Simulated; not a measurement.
## Preparing Li2Si2O5 (Ccc2) as a host crystal

Aim: the runs on the perfect crystal Li2Si2O5 (Ccc2) that a defect calculation needs first.

Main program and level: unnamed code; plane-wave PAW DFT, LDA; relaxation of the host's cell and atoms, in the first sound run; inputs show where later runs differ.

### 1. The structure

Symmetry: Ccc2, No. 37, orthorhombic system. The conventional cell has a = 5.791 Å, b = 14.614 Å, c = 4.769 Å, α = 90.00°, β = 90.00°, γ = 90.00°. Nearest to Li lie 4 O at 1.92 to 2.04 Å. Nearest to Si lie 4 O at 1.58 to 1.65 Å. Nearest to O lie 1 Si at 1.58 Å and 3 Li at 1.92 to 1.94 Å. Nearest to O lie 2 Si at 1.62 Å. Nearest to O lie 2 Si at 1.65 Å and 1 Li at 2.04 Å. Farther neighbours and most contacts between anions are not listed.

### 2. Host cell relaxation

Lattice and positions are set free, within the symmetry that the program keeps.

cell/input.yaml

```yaml
crystal:
  lattice:
    - [2.8953785, -7.3067976, 0.0]
    - [2.8953785, 7.3067976, 0.0]
    - [0.0, 0.0, 4.7694786]
  atoms:
    - { symbol: Li, position: [0.79150227, 0.90585312, 0.40546761] }
    - { symbol: Li, position: [0.90585312, 0.79150227, 0.90546761] }
    - { symbol: Li, position: [0.09414688, 0.20849773, 0.90546761] }
    - { symbol: Li, position: [0.20849773, 0.09414688, 0.40546761] }
    - { symbol: Si, position: [0.50811691, 0.8032582, 0.90541859] }
    - { symbol: Si, position: [0.49188309, 0.1967418, 0.90541859] }
    - { symbol: Si, position: [0.1967418, 0.49188309, 0.40541859] }
    - { symbol: Si, position: [0.8032582, 0.50811691, 0.40541859] }
    - { symbol: O, position: [0.09732964, 0.23913393, 0.50201613] }
    - { symbol: O, position: [0.23913393, 0.09732964, 0.00201613] }
    - { symbol: O, position: [0.0, 0.5, 0.46364252] }
    - { symbol: O, position: [0.90267036, 0.76086607, 0.50201613] }
    - { symbol: O, position: [0.5, 0.0, 0.96364252] }
    - { symbol: O, position: [0.73209257, 0.45730299, 0.06894375] }
    - { symbol: O, position: [0.45730299, 0.73209257, 0.56894375] }
    - { symbol: O, position: [0.54269701, 0.26790743, 0.56894375] }
    - { symbol: O, position: [0.26790743, 0.54269701, 0.06894375] }
    - { symbol: O, position: [0.76086607, 0.90267036, 0.00201613] }
basis:
  ecutwfc: 420
  xc_grid: 2
hamiltonian:
  xc: lda
kpoints:
  mp_grid: { grid: [5, 5, 6] }
scf:
  occupations: { method: fixed }
  max_iter: 100
relax:
  f_tol: 0.005
  max_steps: 60
  cell: {}
output:
  forces: true
  stress: true
checkpoint:
  write: "../cell.run"
  compress: false
  write_wavefunctions: false
  write_every: 100000
```

On the command line:

```console
$ dft run input.yaml --threads 4 --pin off --max-ram 7536MiB --backend cpu --events-out ev --progress --plain --runs-dir out
```

Numbers of over 12 decimals in the logs are rounded to 6 here.

What it wrote:

```text
[... repeated set-up lines and file paths are left out, and long positions are rounded to six places ...]
Engine: dft, x86_64-unknown-linux-gnu
Pseudopotentials: kind: paw
Pseudopotential: Li, paw, valence charge 3, recommended cutoff 420 eV (normal), Li.paw
Pseudopotential: Si, paw, valence charge 4, recommended cutoff 420 eV (normal), Si.paw
Pseudopotential: O, paw, valence charge 6, recommended cutoff 420 eV (normal), O.paw
Functional definition: SPW92
  exchange = slater_x
  correlation = pw_c
Crystal: 18 atoms, lattice volume = 201.806 Å³
Basis set: ecut = 420 eV, 3947 PW (Γ), exchange–correlation on 108×108×64 points (8 copies of the dense FFT grid, shifted against one another)
Bands: 62, of which v1, the nominal top of the filled ones, is band 44 counted from 1 (43 counted from 0)
Symmetry: 4 space group operations
Space group: Ccc2 (ITA 37), of the structure as read, at distance tolerance 5.9e-5 Å
k-points: 36 of 150 (time reversal used)
Non-local potential: Li, projectors of the file, l = 0: 3, l = 1: 2, l = 2: 1
Non-local potential: Si, projectors of the file, l = 0: 2, l = 1: 2, l = 2: 2
Non-local potential: O, projectors of the file, l = 0: 2, l = 1: 2, l = 2: 1
PAW form: soft (Blöchl's): semilocal exchange-correlation on the pseudo side does not see the compensation charge
PAW frozen core: Si, regenerated for the run's functional, and the local potential with it (the file was generated under x = pbe(κ = 0.804, μ = 0.219515), c = pbe(β = 0.066725))
PAW frozen core: O, regenerated for the run's functional, and the local potential with it (the file was generated under x = pbe(κ = 0.804, μ = 0.219515), c = pbe(β = 0.066725))
PAW one-centre angular grid: Li, 110 points (default); XC on 64 Gauss nodes
PAW one-centre angular grid: Si, 110 points (default); XC on 64 Gauss nodes
PAW one-centre angular grid: O, 110 points (default); XC on 64 Gauss nodes
Initial density: superposition of atomic densities (neutral atoms: chi_scale 0, normalization atom), corrected by the library's trained network
Initial wavefunctions: pseudopotential atomic-orbital guess
Functional: x = slater, c = lda
SCF iter   1: F=—  HF=-8817.534812 eV  |F-HF|=—  |Δ(HF+E_count)|=         —  Δρ=1.40e-2  dr2=3.54e-1  ethr=1.77e-3  ⟨swp⟩=4.6  Hψ=8569  notcnv=0  defer=575
preconditioner: auto → Resta (q_TF=auto, 2.376 Å⁻¹)  ε∞=3.1  [insulator: Δε(μ)=5.017 eV  Ē_g=16.125 eV  n_scr=44 (ndim 8)  ℏωp=23.4 eV  f_vac=0.111  ε∞_Penn≈3.1]
SCF iter   2: F=—  HF=-8817.421683 eV  |F-HF|=—  |Δ(HF+E_count)|=   1.13e-1  Δρ=4.16e-3  dr2=1.39e-2  ethr=4.03e-4  ⟨swp⟩=2.0  Hψ=3484  notcnv=0  defer=572
SCF iter   3: F=—  HF=-8817.415323 eV  |F-HF|=—  |Δ(HF+E_count)|=   6.36e-3  Δρ=1.75e-3  dr2=4.36e-3  ethr=1.58e-5  ⟨swp⟩=2.0  Hψ=3450  notcnv=0  defer=252
automatic band count: iteration 3 solves 53 bands in place of 62: the levels show a gap, and the empty bands left out lie too high to hold charge; the band table lists the bands solved (type scf.n_extra_bands for more)
SCF iter   4: F=—  HF=-8817.413761 eV  |F-HF|=—  |Δ(HF+E_count)|=   1.56e-3  Δρ=5.72e-4  dr2=5.58e-4  ethr=4.96e-6  ⟨swp⟩=2.0  Hψ=3450  notcnv=0  defer=252
SCF iter   5: F=—  HF=-8817.413673 eV  |F-HF|=—  |Δ(HF+E_count)|=   8.84e-5  Δρ=1.62e-4  dr2=5.79e-5  ethr=6.34e-7  ⟨swp⟩=2.0  Hψ=2874  notcnv=0  defer=229
SCF iter   6: F=—  HF=-8817.413681 eV  |F-HF|=—  |Δ(HF+E_count)|=   7.70e-6  Δρ=3.23e-5  dr2=3.12e-6  ethr=6.58e-8  ⟨swp⟩=2.8  Hψ=3385  notcnv=0  defer=122
SCF iter   7: F=—  HF=-8817.413683 eV  |F-HF|=—  |Δ(HF+E_count)|=   1.89e-6  Δρ=1.15e-5  dr2=2.31e-7  ethr=3.54e-9  ⟨swp⟩=2.7  Hψ=3426  notcnv=0  defer=124
SCF iter   8: F=-8817.413682 eV  HF=-8817.413683 eV  |F-HF|=4.98e-8  |Δ(HF+E_count)|=   1.27e-8  Δρ=6.72e-6  dr2=6.97e-8  ethr=1.14e-10  ⟨swp⟩=5.0  Hψ=7300  notcnv=0
SCF 1 converged in 8 iterations: F = -8817.413682 eV  dr2 = 6.97e-8
  greatest PAW one-centre occupation: 1.000 electrons in one spin orbital (limit 2), on the Li atom at site 3 (counted from 0), in its partial waves of l = 0
relax step   1: F+E_penalty+E_count = -8817.41368249 eV  Δ(F+E_penalty+E_count) = +0.000e0 eV  max|allowed force component| = 1.478e-1 eV/Å  Δτ_max = 0.0000 Å  P = -2.416 GPa  Ω = 201.806 Å³  (8 SCF iters, dr2 threshold 1.00e-7 eV, accepted)
[... the SCF cycles and remarks between the steps are left out from here to the last step ...]
relax step   2: F+E_penalty+E_count = -8817.44870095 eV  Δ(F+E_penalty+E_count) = -3.502e-2 eV  max|allowed force component| = 9.890e-2 eV/Å  Δτ_max = 0.0070 Å  P = -1.304 GPa  Ω = 199.798 Å³  energy of the carried Pulay correction = +1.002e-2 eV  (6 SCF iters, dr2 threshold 1.80e-6 eV, accepted)
relax step   3: F+E_penalty+E_count = -8817.47576550 eV  Δ(F+E_penalty+E_count) = -2.706e-2 eV  max|allowed force component| = 4.219e-2 eV/Å  Δτ_max = 0.0130 Å  P = +0.131 GPa  Ω = 197.066 Å³  energy of the carried Pulay correction = +2.380e-2 eV  (6 SCF iters, dr2 threshold 1.80e-6 eV, accepted)
relax step   4: F+E_penalty+E_count = -8817.47709244 eV  Δ(F+E_penalty+E_count) = -1.327e-3 eV  max|allowed force component| = 7.114e-2 eV/Å  Δτ_max = 0.0044 Å  P = +0.194 GPa  Ω = 196.867 Å³  energy of the carried Pulay correction = +2.482e-2 eV  (5 SCF iters, dr2 threshold 1.11e-7 eV, accepted)
relax step   5: F+E_penalty+E_count = -8817.47756536 eV  Δ(F+E_penalty+E_count) = -4.729e-4 eV  max|allowed force component| = 2.073e-2 eV/Å  Δτ_max = 0.0021 Å  P = +0.069 GPa  Ω = 196.895 Å³  energy of the carried Pulay correction = +2.468e-2 eV  (4 SCF iters, dr2 threshold 3.16e-7 eV, accepted)
relax step   6: F+E_penalty+E_count = -8817.47767345 eV  Δ(F+E_penalty+E_count) = -1.081e-4 eV  max|allowed force component| = 4.468e-3 eV/Å  Δτ_max = 0.0019 Å  P = -0.003 GPa  Ω = 196.897 Å³  energy of the carried Pulay correction = +2.466e-2 eV  (6 SCF iters, dr2 threshold 2.69e-8 eV, accepted)
relax step   7: F+E_penalty+E_count = -8817.45635004 eV  Δ(F+E_penalty+E_count) = +2.132e-2 eV  max|allowed force component| = 4.521e-3 eV/Å  Δτ_max = 0.0000 Å  P = -0.189 GPa  Ω = 196.897 Å³  stress off target by 2.07e-1 GPa  SCF on the basis re-selected at this cell (its energy is not comparable with the rows above)  (6 SCF iters)
relax step   8: F+E_penalty+E_count = -8817.45858817 eV  Δ(F+E_penalty+E_count) = -2.238e-3 eV  max|allowed force component| = 1.993e-2 eV/Å  Δτ_max = 0.0027 Å  P = -0.000 GPa  Ω = 196.493 Å³  energy of the carried Pulay correction = +2.041e-3 eV  (6 SCF iters, dr2 threshold 1.07e-7 eV, accepted)
relax step   9: F+E_penalty+E_count = -8817.45872049 eV  Δ(F+E_penalty+E_count) = -1.323e-4 eV  max|allowed force component| = 2.913e-3 eV/Å  Δτ_max = 0.0019 Å  P = +0.003 GPa  Ω = 196.477 Å³  energy of the carried Pulay correction = +2.118e-3 eV  (5 SCF iters, dr2 threshold 2.48e-8 eV, accepted)
iter 1 solved again at ethr=1.58e-7 eV; its pass at ethr=3.10e-3 eV (dr2=1.39e-4 eV) is discarded
SCF iter   1: F=—  HF=-8817.456502 eV  |F-HF|=—  |Δ(HF+E_count)|=         —  Δρ=2.33e-5  dr2=1.64e-7  ethr=1.58e-7  ⟨swp⟩=3.0  Hψ=13858  notcnv=0  defer=576
SCF iter   2: F=—  HF=-8817.456489 eV  |F-HF|=—  |Δ(HF+E_count)|=   1.32e-5  Δρ=1.07e-5  dr2=3.70e-8  ethr=1.86e-10  ⟨swp⟩=2.0  Hψ=3227  notcnv=0  defer=574
SCF iter   3: F=—  HF=-8817.456489 eV  |F-HF|=—  |Δ(HF+E_count)|=   5.94e-9  Δρ=3.56e-6  dr2=3.96e-9  ethr=4.20e-11  ⟨swp⟩=2.6  Hψ=3101  notcnv=0  defer=574
SCF iter   4: F=—  HF=-8817.456489 eV  |F-HF|=—  |Δ(HF+E_count)|=  5.28e-10  Δρ=3.99e-7  dr2=2.64e-10  ethr=4.50e-12  ⟨swp⟩=2.0  Hψ=3011  notcnv=0  defer=574
SCF iter   5: F=-8817.456489 eV  HF=-8817.456489 eV  |F-HF|=3.64e-12  |Δ(HF+E_count)|=  4.00e-11  Δρ=1.16e-7  dr2=4.29e-11  ethr=1.00e-12  ⟨swp⟩=4.0  Hψ=6491  notcnv=0
SCF 10 converged in 5 iterations: F = -8817.456489 eV  dr2 = 4.29e-11
relax step  10: F+E_penalty+E_count = -8817.45648908 eV  Δ(F+E_penalty+E_count) = +2.231e-3 eV  max|allowed force component| = 2.952e-3 eV/Å  Δτ_max = 0.0000 Å  P = -0.007 GPa  Ω = 196.477 Å³  stress off target by 1.19e-2 GPa  SCF on the basis re-selected at this cell (its energy is not comparable with the rows above)  (5 SCF iters)
basis re-selected at this cell: Δ(F+E_penalty+E_count) = +2.231e-3 eV, ΔP = -0.010 GPa vs the last step (what re-selecting the basis moved, of the pressure what is left beyond the Pulay correction that the steps carried, after the strain that the cell walked [...]
SCF converged after 5 iterations
Free energy (F): -8817.456489 eV
Harris-Foulkes:  -8817.456489 eV  (|F-HF|=3.64e-12)
Internal energy: -8817.456489 eV  (E = F + TS)
E sigma→0 (E₀):  -8817.456489 eV
Fermi energy:    2.649786 eV
--- Per-component energies (eV) ---
  E_band       = -611.765887
  E_kinetic    = 2048.724130
  E_local      = -5125.032045  (includes V_loc(G=0)·N_el)
  E_nonlocal   = 471.889786
  E_hartree    = 1810.378372
  E_xc         = -997.415863
  E_vxc        = -1190.526926  (∫ρ·V_xc dr)
  E_paw        = -3500.671364  (= ΣΔE_a)
  E_vpaw       = -437.603497  (= ΣTr[D̂ρ^β])
  E_aug_tail   = 0.026101  (compensation charges beyond the density's cutoff)
  E_ewald      = -3526.662144
  E_core_change = 1.306538  (= ΣΔE_core)
  E_smearing   = -0.000000  (= −TS)
  E_closure    = 0.000000  (closes the sum)
  Σ components = -8817.456489   (vs F -8817.456489, Δ=0.00e0)
--- Forces (eV/Å), atoms counted from 1 ---
  atom   1  Li    -0.00012294    -0.00023922     0.00031380
  atom   2  Li    -0.00012294     0.00023922     0.00031380
  atom   3  Li     0.00012294    -0.00023922     0.00031380
  atom   4  Li     0.00012294     0.00023922     0.00031380
  atom   5  Si     0.00090729    -0.00295246    -0.00096868
  atom   6  Si    -0.00090729     0.00295246    -0.00096868
  atom   7  Si    -0.00090729    -0.00295246    -0.00096868
  atom   8  Si     0.00090729     0.00295246    -0.00096868
  atom   9  O      0.00116855     0.00142660    -0.00146965
  atom  10  O      0.00116855    -0.00142660    -0.00146965
  atom  11  O      0.00000000     0.00000000     0.00168890
  atom  12  O     -0.00116855    -0.00142660    -0.00146965
  atom  13  O      0.00000000     0.00000000     0.00168890
  atom  14  O      0.00057604    -0.00056012     0.00128019
  atom  15  O      0.00057604     0.00056012     0.00128019
  atom  16  O     -0.00057604    -0.00056012     0.00128019
  atom  17  O     -0.00057604     0.00056012     0.00128019
  atom  18  O     -0.00116855     0.00142660    -0.00146965
  max |Σ_I F_I| component: 4.06e-7 eV/Å
--- Stress (GPa, compression-positive) ---
       -0.011925       0.000000       0.000000
        0.000000       0.002520       0.000000
        0.000000       0.000000      -0.010967
  P = ⅓ Tr σ = -0.0068 GPa (-0.068 kbar)
--- Relaxed structure (8 steps of the walk, 8 accepted, 2 SCFs on fresh bases) ---
  F+E_penalty+E_count = -8817.45648908 eV   max|allowed force component| = 2.952e-3 eV/Å   (the final SCF, on the basis selected at the relaxed cell)
  cell:  # Å, volume = 196.4773 Å³
    - [2.867202, -7.251320, 0.0]
    - [2.867202, 7.251320, 0.0]
    - [0.0, 0.0, 4.725056]
  atoms:
    - { symbol: Li, position: [0.791665, 0.905328, 0.404594] }
    - { symbol: Li, position: [0.905328, 0.791665, 0.904594] }
    - { symbol: Li, position: [0.094672, 0.208335, 0.904594] }
    - { symbol: Li, position: [0.208335, 0.094672, 0.404594] }
    - { symbol: Si, position: [0.509664, 0.803923, 0.905532] }
    - { symbol: Si, position: [0.490336, 0.196077, 0.905532] }
    - { symbol: Si, position: [0.196077, 0.490336, 0.405532] }
    - { symbol: Si, position: [0.803923, 0.509664, 0.405532] }
    - { symbol: O, position: [0.096396, 0.236890, 0.504432] }
    - { symbol: O, position: [0.236890, 0.096396, 0.004432] }
    - { symbol: O, position: [0.0, 0.5, 0.465644] }
    - { symbol: O, position: [0.903604, 0.763110, 0.504432] }
    - { symbol: O, position: [0.5, 0.0, 0.965644] }
    - { symbol: O, position: [0.733937, 0.461325, 0.066287] }
    - { symbol: O, position: [0.461325, 0.733937, 0.566287] }
    - { symbol: O, position: [0.538675, 0.266063, 0.566287] }
    - { symbol: O, position: [0.266063, 0.538675, 0.066287] }
    - { symbol: O, position: [0.763110, 0.903604, 0.004432] }
```

Run time: 63 s. Hardware: 4 threads of Intel Xeon Platinum 8488C (Sapphire Rapids), shared host; peak memory 0.8 GiB; 3.9 min of CPU time.

Step by step:

```
step  energy less that of the first step (eV)  largest force component (eV/Å)  pressure (GPa)  volume (Å³)
   1                                   0.0000                          0.1478           -2.42       201.81
   2                                  -0.0350                          0.0989           -1.30       199.80
   3                                  -0.0621                          0.0422            0.13       197.07
   4                                  -0.0634                          0.0711            0.19       196.87
   5                                  -0.0639                          0.0207            0.07       196.89
   6                                  -0.0640                          0.0045            0.00       196.90
   7                                  -0.0427                          0.0045           -0.19       196.90
   8                                  -0.0449                          0.0199            0.00       196.49
   9                                  -0.0450                          0.0029            0.00       196.48
 10*                                  -0.0428                          0.0030           -0.01       196.48
```

Relaxation steps marked * repeat the geometry before them on a plane-wave basis chosen anew for their cell, so energy and pressure can jump there. The log counts 2 steps on a newly chosen plane-wave basis, not all of them marked here; energy and pressure can jump at such steps.

Forces are held to the 4 operations that the run works with; a distortion that breaks them can't arise in this run.

```csv
"conventional cell, symmetrised",before,after,change
a (Å),5.791,5.734,-1.0 %
b (Å),14.614,14.503,-0.8 %
c (Å),4.769,4.725,-0.9 %
volume (Å³/atom),11.21,10.92,-2.6 %
```

The atoms that moved most (Å, as changes of fractional coordinates times the final cell):

```
atom      dx      dy      dz  length
 O17  -0.017  -0.016  -0.013   0.026
 O14   0.017   0.016  -0.013   0.026
 O16  -0.017   0.016  -0.013   0.026
 O15   0.017  -0.016  -0.013   0.026
  O9  -0.009  -0.010   0.011   0.017
 O10  -0.009   0.010   0.011   0.017
 O12   0.009   0.010   0.011   0.017
 O18   0.009  -0.010   0.011   0.017
```

This step gave:

```
pressure : -0.006791 GPa
```

The relaxation ends with a largest force component of 0.0030 eV/Å and a pressure of -0.01 GPa.

### 3. Primitive cell on a dense mesh

A dense mesh gives the host's converged energy, against which the supercell's sampling is tested.

This step: plane-wave PAW DFT, LDA; single point of the host's primitive cell on a dense mesh.

dense/input.yaml

```yaml
crystal:
  lattice:
    - [2.8672017899, -7.2513200368, 0.0]
    - [2.8672017899, 7.2513200368, 0.0]
    - [0.0, 0.0, 4.7250563771]
  atoms:
    - { symbol: Li, position: [0.7916651178, 0.9053281288, 0.4045939258] }
    - { symbol: Li, position: [0.9053281288, 0.7916651178, 0.9045939258] }
    - { symbol: Li, position: [0.0946718712, 0.2083348822, 0.9045939258] }
    - { symbol: Li, position: [0.2083348822, 0.0946718712, 0.4045939258] }
    - { symbol: Si, position: [0.5096643962, 0.8039232605, 0.9055317675] }
    - { symbol: Si, position: [0.4903356038, 0.1960767395, 0.9055317675] }
    - { symbol: Si, position: [0.1960767395, 0.4903356038, 0.4055317675] }
    - { symbol: Si, position: [0.8039232605, 0.5096643962, 0.4055317675] }
    - { symbol: O, position: [0.0963960225, 0.2368899984, 0.5044322145] }
    - { symbol: O, position: [0.2368899984, 0.0963960225, 0.0044322145] }
    - { symbol: O, position: [0.0, 0.5, 0.4656443269] }
    - { symbol: O, position: [0.9036039775, 0.7631100016, 0.5044322145] }
    - { symbol: O, position: [0.5, 0.0, 0.9656443269] }
    - { symbol: O, position: [0.7339365341, 0.4613245752, 0.0662872688] }
    - { symbol: O, position: [0.4613245752, 0.7339365341, 0.5662872688] }
    - { symbol: O, position: [0.5386754248, 0.2660634659, 0.5662872688] }
    - { symbol: O, position: [0.2660634659, 0.5386754248, 0.0662872688] }
    - { symbol: O, position: [0.7631100016, 0.9036039775, 0.0044322145] }
basis:
  ecutwfc: 420
  xc_grid: 2
hamiltonian:
  xc: lda
kpoints:
  mp_grid: { grid: [5, 5, 6] }
scf:
  occupations: { method: fermi_dirac, width: 0.01 }
  max_iter: 80
```

What it wrote:

```text
[...]
Crystal: 18 atoms, lattice volume = 196.477 Å³
Basis set: ecut = 420 eV, 3863 PW (Γ), exchange–correlation on 108×108×64 points (8 copies of the dense FFT grid, shifted against one another)
Bands: 62, of which v1, the nominal top of the filled ones, is band 44 counted from 1 (43 counted from 0)
Symmetry: 4 space group operations
[...]
k-points: 36 of 150 (time reversal used)
[...]
SCF iter   1: F=—  HF=-8817.576826 eV  |F-HF|=—  |Δ(HF+E_count)|=         —  Δρ=1.41e-2  dr2=3.47e-1  ethr=1.77e-3  ⟨swp⟩=6.2  Hψ=10204  notcnv=0  defer=175
[...]
SCF iter   8: F=-8817.456489 eV  HF=-8817.456489 eV  |F-HF|=4.58e-8  |Δ(HF+E_count)|=   3.20e-8  Δρ=6.45e-6  dr2=6.15e-8  ethr=2.23e-10  ⟨swp⟩=3.0  Hψ=4395  notcnv=0
SCF 1 converged in 8 iterations: F = -8817.456489 eV  dr2 = 6.15e-8
[...]
SCF converged after 8 iterations
Free energy (F): -8817.456489 eV
[...]
Internal energy: -8817.456489 eV  (E = F + TS)
E sigma→0 (E₀):  -8817.456489 eV
Fermi energy:    5.302602 eV
[...]
```

Run time: 7.8 s. Hardware: 4 threads; peak memory 0.74 GiB.

(Part 1 of 3 ends here.)

[Logs are printed without paths, hosts, clocks, repeated set-up lines and the standing remarks that a program may print on its own settings, such as how far it seeks lower states.]

[Hosts, paths, dates, database ids (printed as entryN), source tags and the programs' standing remarks are cut or masked in the printed files.]

[Runs of the host that timed out are not shown.]

[For some hosts the program warned that the k-mesh of the response run may be too coarse for force constants and the static dielectric constant; such warnings are not always shown.]
